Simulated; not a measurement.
# Ru_Si in SiO2 (P3_121), charge 0, part 2 of 2

One charge state (0) of a substitutional impurity in SiO2 (P3_121), run in a cell of 72 host atoms with 1 Si taken out and 1 Ru put in.

Plane-wave PAW DFT, r2SCAN; relaxation and single points of a defect supercell.

So far: Starting point; Relaxing the atoms, r2SCAN.

### Step 3. Levels and charges at this geometry

Level of this step: plane-wave PAW DFT, r2SCAN; single point of a neutral defect supercell on the structure relaxed with r2SCAN; PAW set soft_1.

The relaxed structure is kept and the sampling changed to a 2×2×2 shifted mesh. This run also reports how far each state near the gap is spread.

The sampling is now a 2×2×2 shifted mesh.

Contents of q0.point/input.yaml:

```yaml
crystal:
  checkpoint: "../q0.relax.run"
  host: checkpoint
basis:
  ecutwfc: 500
  xc_grid: 2
hamiltonian:
  xc: r2scan
  pseudopotentials: { kind: paw, paw: { folder: soft_1 } }
kpoints:
  mp_grid: { grid: [2, 2, 2], shift: [0.5, 0.5, 0.5] }
scf:
  occupations: { method: fermi_dirac, width: 0.01 }
  max_iter: 80
output:
  forces: true
  eigenvalues: true
  charged_corrections:
    epsilon: [2.49, 2.49, 2.52]
    static_epsilon: [4.64, 4.64, 4.86]
    defect_position: [0.265514, 0.265514, 0.5]
  eigenstates: { localisation: true }
  populations: true
  band_densities: [{ bands: [v1, v1] }, { bands: [c1, c1] }]
  write_density: true
  write_potential: true
  volumetric_format: npy
checkpoint:
  read: "../q0.relax.run"
  write: "../q0.point.run"
  compress: false
  write_wavefunctions: false
  write_every: 100000
```

Started as:

```console
$ dft run input.yaml --threads 4 --pin off --max-ram 15073MiB --backend cpu --events-out ev --progress --plain --runs-dir out
```

Numbers of over 12 decimals in the logs are rounded to 6 here.

What it wrote:

```text
[...]
crystal.checkpoint: the structure is that of <dir>, a `relax` run, at its step 10: its result, under r2scan at a charge of 0 e; 72 atoms read, 0 with a starting moment; crystal.structure_sha256 for this input is
[...]
Crystal: 72 atoms, lattice volume = 908.797 Å³
Basis set: ecut = 500 eV, 23025 PW (Γ), exchange–correlation on 144×144×160 points (8 copies of the dense FFT grid, shifted against one another)
Bands: 270, of which v1, the nominal top of the filled ones, is band 198 counted from 1 (197 counted from 0)
Symmetry: 1 space group operations
[...]
k-points: 4 of 8 (time reversal used)
[...]
Stability of the state it starts from, as read at its close in the unpolarized treatment: not read negative (Ritz values of 1 − χ₀K, real part plus size of imaginary part, from 0.95 to 0.98, by its mixing steps under no symmetry)
[...]
SCF iter   5: F=-47965.088489 eV  HF=-47965.088489 eV  |F-HF|=1.46e-9  |Δ(HF+E_count)|=   5.13e-9  Δρ=1.50e-6  dr2=2.19e-8  dr2_τ=1.59e-9  ethr=2.53e-11  ⟨swp⟩=15.2  Hψ=7973  notcnv=0
SCF 1 converged in 5 iterations: F = -47965.088489 eV  dr2 = 2.19e-8
[...]
SCF converged after 5 iterations
Free energy (F): -47965.088489 eV
[...]
Internal energy: -47965.088489 eV  (E = F + TS)
E sigma→0 (E₀):  -47965.088489 eV
Fermi energy:    5.429388 eV
[...]
--- Forces (eV/Å), atoms counted from 1 ---
  atom   1  Si    -0.00409481    -0.00224351    -0.00313461
  atom   2  Si     0.00579721    -0.00044621     0.00438012
  [... 1 atom left out ...]
  atom   4  O      0.00345792    -0.00430282     0.02394346
  [... 4 atoms left out ...]
  atom   9  O     -0.00140915     0.00035883    -0.00234134
  atom  10  Ru    -0.00305146     0.00163823    -0.01422150
  [... 1 atom left out ...]
  atom  12  Si     0.00296441    -0.00687759     0.00389482
  [... 1 atom left out ...]
  atom  14  O     -0.00727903    -0.00258640     0.00881078
  atom  15  O      0.00177250     0.00894628    -0.00789100
  atom  16  O     -0.01722835     0.00714937    -0.00959902
  [... 13 atoms left out ...]
  atom  30  Si     0.00118112    -0.01577951    -0.00091148
  [... 7 atoms left out ...]
  atom  38  Si    -0.00351768    -0.00369479    -0.00247260
  [... 34 atoms left out ...]
  max |Σ_I F_I| component: 2.66e-3 eV/Å
--- Band table (eV) ---
[...]
[... further k-points left out ...]
--- Löwdin populations: 72 sites ---
  site symbol       q [e]
     0     Si      2.1976
     1     Si      2.2314
  [... 1 atom left out ...]
     3      O      6.6932
  [... 4 atoms left out ...]
     8      O      6.7265
     9     Ru     14.5267
  [... 1 atom left out ...]
    11     Si      2.2220
  [... 1 atom left out ...]
    13      O      6.6835
    14      O      6.7919
    15      O      6.6839
  [... 13 atoms left out ...]
    29     Si      2.2353
  [... 7 atoms left out ...]
    37     Si      2.2358
  [... 34 atoms left out ...]
  spilling = 0.013076 (of n_electrons = 396.000000)
--- Band densities, each state counted as filled ---
  window                                       electrons  max residual (eV)  cut levels
  bands: [v1, v1]                               2.000000             1.0e-9           0
  bands: [c1, c1]                               2.000000             1.9e-4           0
```

The job ended after 2 min (4 threads of Arm Neoverse V1, shared host; peak memory 5.6 GiB).

Under r2SCAN at a 2×2×2 shifted mesh the largest force component on this structure is 0.02 eV/Å.

States next to the filling edge at the first k-point, on the run's own zero (eigenstates.tsv). The participation number counts the atoms that a state is spread over, of 72; bands count from 0.

```tsv
spin	band	energy (eV)	occupation	participation	largest share on	share
both	192	2.124	2.00	33.0	O23	0.07
both	193	2.137	2.00	36.0	O58	0.07
both	194	2.176	2.00	30.4	O8	0.07
both	195	2.208	2.00	18.2	O9	0.16
both	196	4.590	2.00	2.5	Ru10	0.61
both	197	4.613	2.00	2.5	Ru10	0.60
both	198	6.244	0.00	2.6	Ru10	0.59
both	199	6.413	0.00	2.7	Ru10	0.58
both	200	6.769	0.00	2.6	Ru10	0.59
both	201	9.624	0.00	64.7	Ru10	0.03
both	202	10.294	0.00	47.7	O45	0.04
```

Under r2SCAN at the first k-point of a 2×2×2 shifted mesh, the highest filled state is spread over 3 of 72 atoms, and the lowest empty one, 1.63 eV above it, is spread over 3 of 72 atoms.

Löwdin populations of the atoms near the centre, and their excess over far atoms of the same element, which can also hold differences between inequivalent host sites (the log counts sites from 0):

```tsv
atom	distance from the centre (Å)	electrons	excess
Ru10	0.17	14.527	-
O9	1.75	6.727	-0.065
O4	1.85	6.693	-0.098
O16	1.90	6.684	-0.107
O14	1.91	6.684	-0.108
Si38	3.07	2.236	0.036
Si2	3.16	2.231	0.032
Si30	3.17	2.235	0.036
```

Smooth density of the highest filled band in the ac plane at fractional y = 0.266, through the centre, with atoms of Si and O and Ru within 0.45 Å of it.

Ten steps, logarithmic in the rise over the least value, from '0' (0.00 Å⁻³) to '9' (0.56 Å⁻³), each cell a mean:
```
0000000000000000000000000000
0000000000000000000000000000
0000000000000000000000000000
0000000000000000000000000000
0000000000000000000000000000
0000000000000000000000000000
0000000000000000000000000000
0000000000000000000000000000
0000011000000000000000000000
0000234310000000000000000000
0001357542000000000000000000
0001379994112200000000000000
0001246774157520000000000010
0000112442157631000000000010
0000231000023320000000000000
0002553100001100000000000000
0002442100000000000000000000
0000111000000000000000000000
0000000000000000000000000000
0000000000000000000000000000
0000000000000000000000000000
0000000000000000000000000000
0000000000000000000000000000
0000000000000000000000000000
```
Columns run along a (9.8 Å), rows up along c (10.8 Å). Atoms in or near the plane, at fractional coordinates: Si at (0.27, 0.00), Si at (0.00, 0.32), O at (0.45, 0.45), Ru at (0.25, 0.51), Si at (0.00, 0.83), O at (0.43, 0.94), Si at (0.77, 0.00), Si at (0.50, 0.34), O at (0.93, 0.44), Si at (0.77, 0.50), Si at (0.50, 0.83), O at (0.93, 0.93).

Smooth density of the lowest empty band in the ac plane at fractional y = 0.266, through the centre, with atoms of Si and O and Ru within 0.45 Å of it.

Ten steps, logarithmic in the rise over the least value, from '0' (0.00 Å⁻³) to '9' (0.78 Å⁻³), each cell a mean:
```
0000000000000000000000000000
0000000000000000000000000000
0000000000000000000000000000
0000000000000000000000000000
0000000000000000000000000000
0000000000000000000000000000
0000000000000000000000000000
0000000000000000000000000000
0000012333210000000000000000
0001224565310000000000000000
0012331798410000000000000000
0013688987311100000000000000
0002599854134100000000000000
0001246520011100000000000000
0013552000001210000000000000
0001331000001100000000000000
0000100000000000000000000000
0001100000000000000000000000
0000000000000000000000000000
0000000000000000000000000000
0000000000000000000000000000
0000000000000000000000000000
0000000000000000000000000000
0000000000000000000000000000
```
Columns run along a (9.8 Å), rows up along c (10.8 Å). Atoms in or near the plane, at fractional coordinates: Si at (0.27, 0.00), Si at (0.00, 0.32), O at (0.45, 0.45), Ru at (0.25, 0.51), Si at (0.00, 0.83), O at (0.43, 0.94), Si at (0.77, 0.00), Si at (0.50, 0.34), O at (0.93, 0.44), Si at (0.77, 0.50), Si at (0.50, 0.83), O at (0.93, 0.93).

Valence density in the ac plane at fractional y = 0.266, through the centre, with atoms of Si and O and Ru within 0.45 Å of it. It is the smooth field of the valence electrons, not physical close to the nuclei.

Values in units of 1e0 e/Å³, 13 rows by 16 columns, each cell a mean:
```
0.3 0.3 1.0 0.9 0.3 1.1 4.0 2.4 0.3 0.3 0.8 0.8 0.3 1.0 3.6 2.2
0.3 0.7 2.2 1.4 0.2 0.4 1.4 1.2 0.3 0.7 2.0 1.2 0.3 0.4 1.6 1.3
0.3 0.4 0.3 0.2 0.0 0.0 0.1 0.3 0.4 0.4 0.3 0.2 0.0 0.0 0.1 0.2
0.7 0.4 0.1 0.0 0.0 0.0 0.1 0.3 0.8 0.4 0.1 0.0 0.0 0.0 0.0 0.3
0.2 0.1 0.1 0.1 0.1 0.1 0.0 0.1 0.2 0.1 0.0 0.1 0.1 0.1 0.0 0.1
0.0 0.0 0.2 2.8 3.5 0.8 0.1 0.1 0.0 0.0 0.1 0.2 0.3 0.2 0.1 0.1
0.2 0.1 0.7 5.9 8.1 1.8 1.5 1.6 0.3 0.1 0.2 0.3 0.2 0.6 2.2 1.7
0.5 0.3 1.0 1.3 1.2 0.5 1.8 2.3 0.5 0.5 1.6 1.5 0.4 0.7 3.4 3.1
0.2 0.6 1.7 1.2 0.2 0.1 0.2 0.4 0.2 0.5 1.1 0.8 0.1 0.1 0.3 0.4
0.6 0.3 0.2 0.1 0.0 0.0 0.1 0.3 0.7 0.4 0.1 0.1 0.0 0.0 0.1 0.3
0.4 0.2 0.0 0.0 0.1 0.0 0.0 0.2 0.4 0.2 0.1 0.0 0.0 0.0 0.1 0.2
0.0 0.0 0.1 0.2 0.3 0.2 0.0 0.0 0.0 0.0 0.1 0.2 0.2 0.1 0.0 0.0
0.0 0.0 0.1 0.2 0.2 0.3 0.5 0.3 0.1 0.0 0.1 0.2 0.2 0.3 0.4 0.2
```
Columns run along a (9.8 Å), rows up along c (10.8 Å). Atoms in or near the plane, at fractional coordinates: Si at (0.27, 0.00), Si at (0.00, 0.32), O at (0.45, 0.45), Ru at (0.25, 0.51), Si at (0.00, 0.83), O at (0.43, 0.94), Si at (0.77, 0.00), Si at (0.50, 0.34), O at (0.93, 0.44), Si at (0.77, 0.50), Si at (0.50, 0.83), O at (0.93, 0.93).

### Step 4. Summary of results

```json
{"charge": "0", "total moment": "none, the run has no spin polarisation", "energy gained in the first finished relaxation of this state as set up": "8.35 eV, from the randomly displaced start", "largest displacement from the ideal sites": "0.43 Å", "neighbours of Ru10": "O 1.83, O 1.85, O 1.86, O 1.92, Si 3.06, Si 3.10 Å", "move of Ru10 off its site": "0.17 Å", "highest filled state at the first k-point": "spread over 3 of 72 atoms", "lowest empty state at the first k-point": "1.63 eV above it, spread over 3 of 72 atoms"}
```

In words: At charge 0 the cell relaxes by 8.35 eV from its start (a figure that depends in part on that start) in its first finished relaxation; after the last one (r2SCAN) atoms stand up to 0.43 Å from the ideal sites; at the first k-point the highest filled state is spread over 3 of 72 atoms and the lowest empty one lies 1.63 eV above it. The energy fell by 8.345 eV from the randomly displaced start; against the sites as typed, O14 ends farthest off, by 0.43 Å, once the mean shift is taken out. Limits: r2SCAN makes the gap too small and tends to spread out bound carriers; spin–orbit coupling, which can matter with heavy atoms, is left out.

[Logs are printed without paths, hosts, clocks, repeated set-up lines and the standing remarks that a program may print on its own settings, such as how far it seeks lower states.]

[Hosts, paths, dates, database ids (printed as entryN), source tags and the programs' standing remarks are cut or masked in the printed files.]

[A defect's name tells the site on which it was built; relaxed atoms can leave that site.]

[For some hosts the program warned that the k-mesh of the response run may be too coarse for force constants and the static dielectric constant; such warnings are not shown here.]
